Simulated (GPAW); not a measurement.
# Second-order optical response of GaP

How strongly does GaP double the frequency of light?

Method: DFT, RPBE, plane-wave PAW (GPAW data sets), scalar-relativistic, independent-particle second-harmonic generation, in GPAW 26.7.0.

## Step 1: The starting structure

It takes space group F-43m (No. 216, cubic). The conventional cell has a = 5.451 Å, b = 5.451 Å, c = 5.451 Å, α = 90.00°, β = 90.00°, γ = 90.00°. Nearest to Ga lie 4 P at 2.36 Å. P has 4 Ga at 2.36 Å nearest. Farther neighbours are not listed.

## Step 2: Ground state

The self-consistent density comes first; it also tells whether there is a gap, which decides the occupations and the need for a Drude term.

This step: DFT, RPBE, plane-wave PAW (GPAW data sets), scalar-relativistic, ground state (GPAW 26.7.0).

Input file gs.py:

```python
from ase import Atoms
from ase.dft.bandgap import bandgap
from gpaw import GPAW, PW, FermiDirac

atoms = Atoms(['Ga', 'P'],
              cell=[[0.000000000000, 2.725250000000, 2.725250000000],
                    [2.725250000000, 0.000000000000, 2.725250000000],
                    [2.725250000000, 2.725250000000, 0.000000000000]],
              scaled_positions=[[0.000000000000, 0.000000000000, 0.000000000000],
                                [0.750000000000, 0.750000000000, 0.750000000000]],
              pbc=[True, True, True])
atoms.calc = GPAW(mode=PW(500), xc='RPBE', kpts={'size': (7, 7, 7), 'gamma': True},
                  occupations=FermiDirac(0.05), maxiter=150, txt='gs.txt')
print('energy (eV)', atoms.get_potential_energy())
print('Fermi level (eV)', atoms.calc.get_fermi_level())
print('valence electrons', atoms.calc.get_number_of_electrons())
print('gap (eV)', bandgap(atoms.calc, output=None)[0])
print('direct gap (eV)', bandgap(atoms.calc, direct=True, output=None)[0])
atoms.calc.write('gs.gpw')
```

Run with:

```console
$ OMP_NUM_THREADS=1 python gs.py
```

Numbers of over 12 decimals in the logs are rounded to 6 here.

The log of the run:

```text
__  _  _
 | _ |_)|_||  |
 |__||  | ||/\| - 26.7.0

Versions:
  Python: 3.12.14
  ASE:    3.29.0
  Numpy:  2.5.5
  Scipy:  1.18.1
  Libxc:  7.0.0

Input parameters:
  mode=PW(ecut=500.0),
  kpts=MonkhorstPack(size=(7, 7, 7), gamma=True),
  maxiter=150,
  occupations=Occupations(name='fermi-dirac', width=0.05, fixmagmom=False),
  xc=XC(name='RPBE')

Diagonalizing LCAO Hamiltonian
Converting LCAO to pw mode

[...]
|          6 |         9.018 |     0.000 |
|          7 |         9.018 |     0.000 |

Gap: 1.708 eV
Transition (v -> c):
  (s=0, k=0, n=3, [0.00, 0.00, 0.00]) -> (s=0, k=16, n=4, [0.43, 0.43, 0.00])
Direct/indirect transitions are different
Direct gap: 2.019 eV
Transition at: (s=0, k=0, n=3, [0.00, 0.00, 0.00])

--- standard output ---
energy (eV) -8.340785
Fermi level (eV) 5.885636
valence electrons 8.0
gap (eV) 1.708007
direct gap (eV) 2.019378
[key lines of the parts left out:]
Converged in 8 steps
Free energy:      -8.340785
dipole moment: (-10.782113, -10.782113, -10.782113)  # |e|*Ang
```

It took 2.2 s on 1 thread of AMD EPYC 9R45, shared host; peak memory 0.13 GiB.

This step gave:

* energy: -8.341 eV
* Fermi energy: 5.886 eV
* gap on the k-mesh: 1.708 eV
* direct gap on the mesh: 2.019 eV
* electrons: 8

There is a gap, 1.71 eV on this mesh (points off the mesh can give less).

## Step 3: Momentum matrix elements

First the matrix elements, on the mesh without point-group folding.

This step: DFT, RPBE, plane-wave PAW (GPAW data sets), scalar-relativistic, bands at fixed density, momentum matrix elements (GPAW 26.7.0).

Input file nlo.py:

```python
from ase.dft.bandgap import bandgap
from gpaw import GPAW, FermiDirac
from gpaw.nlopt.matrixel import make_nlodata

calc = GPAW('gs.gpw').fixed_density(kpts={'size': (10, 10, 10), 'gamma': False}, nbands=20, convergence={'bands': 14},
                                    occupations=FermiDirac(0.001), symmetry={'point_group': False, 'time_reversal': True}, txt='nlo.txt')
print('gap (eV)', bandgap(calc, output=None)[0])
print('direct gap (eV)', bandgap(calc, direct=True, output=None)[0])
print('top band over the Fermi level (eV)', min(calc.get_eigenvalues(kpt=k)[13] for k in range(len(calc.get_ibz_k_points()))) - calc.get_fermi_level())
calc.write('nlo.gpw', mode='all')
make_nlodata('nlo.gpw', ni=0, nf=14).write('mml.npz')
```

Run with:

```console
$ OMP_NUM_THREADS=1 python nlo.py
```

The log of the run:

```text
Diagonalizing LCAO Hamiltonian
Converting LCAO to pw mode
convergence criteria:
- Maximum integral of absolute [eigenst]ate change: 4e-08 eV^2 / valence electron
maximum number of iterations: 150

SCF iterations
|iter     |      energy | eigst |  dens |
|iter:   1||             | +2.46 |       |
|iter:   2||             | +1.02 |       |
|iter:   3||             | -1.39 |       |
|iter:   4||             | -3.22 |       |
|iter:   5||             | -5.09 |       |
|iter:   6||             | -6.70 |       |
|iter:   7||             | -7.66c|       |
SCF steps: 7
  __  _  _
[...]
Versions:
  Python: 3.12.14
  ASE:    3.29.0
  Numpy:  2.5.5
  Scipy:  1.18.1
  Libxc:  7.0.0

Input parameters:
  mode=PW(ecut=500.0),
  convergence={'bands': 14},
  gpts=array([20, 20, 20]),
  kpts=MonkhorstPack(size=(10, 10, 10), gamma=False),
  maxiter=150,
  nbands=20,
  occupations=Occupations(name='fermi-dirac', width=0.001, fixmagmom=False),
  parallel={},
  symmetry=Symmetry(point_group=False),
  xc=XC(name='RPBE')

--- standard output ---
gap (eV) 1.843549
direct gap (eV) 2.299013
top band over the Fermi level (eV) 11.948410
At least 0.01 GB of memory is required on master.
Calculating momentum matrix elements for spin channel 0.
3.555298s |----------------------------------------| Time: 1.668s
```

Elapsed: 39 s, on 1 thread; peak memory 0.46 GiB.

Numbers from this step:

- direct gap on the mesh: 2.299 eV

## Step 4: Second-harmonic generation

χ(2) couples two photons to one and vanishes in a crystal with a centre of inversion.

This step: DFT, RPBE, plane-wave PAW (GPAW data sets), scalar-relativistic, independent-particle second-harmonic generation (GPAW 26.7.0).

Input file shg.py:

```python
import numpy as np
from gpaw.mpi import world
from gpaw.nlopt.basic import NLOData
from gpaw.nlopt.shg import get_shg

nlodata = NLOData.load('mml.npz', comm=world)
w = np.linspace(0.05, 6, 121)
for pol in ['xyz']:
    x = get_shg(nlodata, freqs=w, eta=0.1, pol=pol, eshift=0, gauge='lg', out_name=f'shg_{pol}.npy')
    np.savetxt(f'shg_{pol}.txt', np.c_[w, x[1].real * 1e12, x[1].imag * 1e12], fmt='%.5g', header='eV, Re and Im chi(2) in pm/V')
```

Run with:

```console
$ OMP_NUM_THREADS=1 python shg.py
```

The log of the run:

```text

--- standard output ---
Calculating SHG spectrum (in 1 cores).
Calculation in the lg gauge for element xyz.
At least 26.92 MB of memory is required.
9.275079s |----------------------------------------| Time: 4.664s
```

It took 5.3 s on 1 thread; peak memory 0.1 GiB.

Read-outs, printed or worked out from the files:

```
largest chi(2) component at low energy : 112.1 pm/V
largest chi(2) at a resonance          : 555.8 pm/V
```

The |χ(2)(−2ω;ω,ω)|, xyz by pump photon energy:

pump photon energy (eV), |χ(2)(−2ω;ω,ω)|, xyz (pm/V) and a bar:
```
     0.25        116 ######
     0.50        128 #######
     0.75        156 #########
     1.00        220 ############
     1.25        308 #################
     1.50        486 ###########################
     1.75        531 ##############################
     2.00        515 #############################
     2.25        461 ##########################
     2.50        467 ##########################
     2.75        490 ############################
     3.00        285 ################
     3.25        119 ######
     3.50         68 ###
     3.75         81 ####
     4.00        103 ######
     4.25        216 ############
     4.50        212 ############
     4.75        182 ##########
     5.00         49 ##
     5.25          7 
     5.50         60 ###
     5.75         26 #
     6.00         14
```

## Step 5: Scissors in SHG of 1 eV

The gap is opened by hand; the transitions move up and the static response falls.

Input file shg.py:

```python
import numpy as np
from gpaw.mpi import world
from gpaw.nlopt.basic import NLOData
from gpaw.nlopt.shg import get_shg

nlodata = NLOData.load('mml.npz', comm=world)
w = np.linspace(0.05, 6, 121)
for pol in ['xyz']:
    x = get_shg(nlodata, freqs=w, eta=0.1, pol=pol, eshift=1, gauge='lg', out_name=f'shg_{pol}.npy')
    np.savetxt(f'shg_{pol}.txt', np.c_[w, x[1].real * 1e12, x[1].imag * 1e12], fmt='%.5g', header='eV, Re and Im chi(2) in pm/V')
```

Run with:

```console
$ OMP_NUM_THREADS=1 python shg.py
```

The log of the run:

```text

--- standard output ---
Calculating SHG spectrum (in 1 cores).
Calculation in the lg gauge for element xyz.
At least 26.92 MB of memory is required.
9.570837s |----------------------------------------| Time: 4.665s
```

The job ended after 5.2 s (1 thread; peak memory 0.1 GiB).

Read-outs, printed or worked out from the files:

| Quantity | Value |
| --- | --- |
| largest chi(2) component at low energy | 63.64 pm/V |
| largest chi(2) at a resonance | 418.3 pm/V |

|χ(2)(−2ω;ω,ω)|, xyz against pump photon energy:

| pump photon energy (eV) | \|χ(2)(−2ω;ω,ω)\|, xyz (pm/V) |
| --- | --- |
| 0.2 | 64.4 |
| 0.4 | 66.8 |
| 0.6 | 71.2 |
| 0.8 | 78.2 |
| 1.0 | 89.1 |
| 1.2 | 107 |
| 1.4 | 137 |
| 1.6 | 192 |
| 1.8 | 268 |
| 2.0 | 363 |
| 2.2 | 413 |
| 2.4 | 397 |
| 2.6 | 352 |
| 2.8 | 397 |
| 3.0 | 355 |
| 3.2 | 342 |
| 3.4 | 336 |
| 3.6 | 207 |
| 3.8 | 150 |
| 4.0 | 113 |
| 4.2 | 81.8 |
| 4.4 | 72.7 |
| 4.6 | 82.6 |
| 4.8 | 119 |
| 5.0 | 178 |
| 5.2 | 148 |
| 5.4 | 81.1 |
| 5.6 | 104 |
| 5.8 | 70.3 |
| 6.0 | 22.8 |

The low-energy χ(2) xyz goes from 112 to 63.6 pm/V, at about the same cost with the bands' step included (this step alone took 5.2 s, against 5.3 s).

## Step 6: Results

- largest chi(2) component at low energy (second-harmonic generation, xyz): 112 pm/V
- largest chi(2) component at low energy (scissors in SHG of 1 eV, xyz): 63.6 pm/V

**Reading.** χ(2) at low energy, read on the largest component that both runs hold, moves in “scissors in SHG of 1 eV” (-43 %). The largest component at low energy is 112 pm/V; the highest resonance of the components run reaches 556 pm/V on the program's fine grid, a height that hangs on mesh and broadening. Heights and fine structure depend on the k-mesh and the broadening typed. These are independent-particle sums without local fields or excitons; the scissors shift is typed, and χ(2) falls as the gap grows. Besides steps told in other documents, this task had 1 run with a known fault of program or setting; those not told in a step above aren't shown.

[Machine, clock and banner lines and Python warnings are left out of the logs.]

[Logs are printed without paths, hosts, clocks, repeated set-up lines and the standing remarks that a program may print on its own settings, such as how far it seeks lower states.]

[Hosts, paths, dates, database ids (printed as entryN), source tags and the programs' standing remarks are cut or masked in the printed files.]
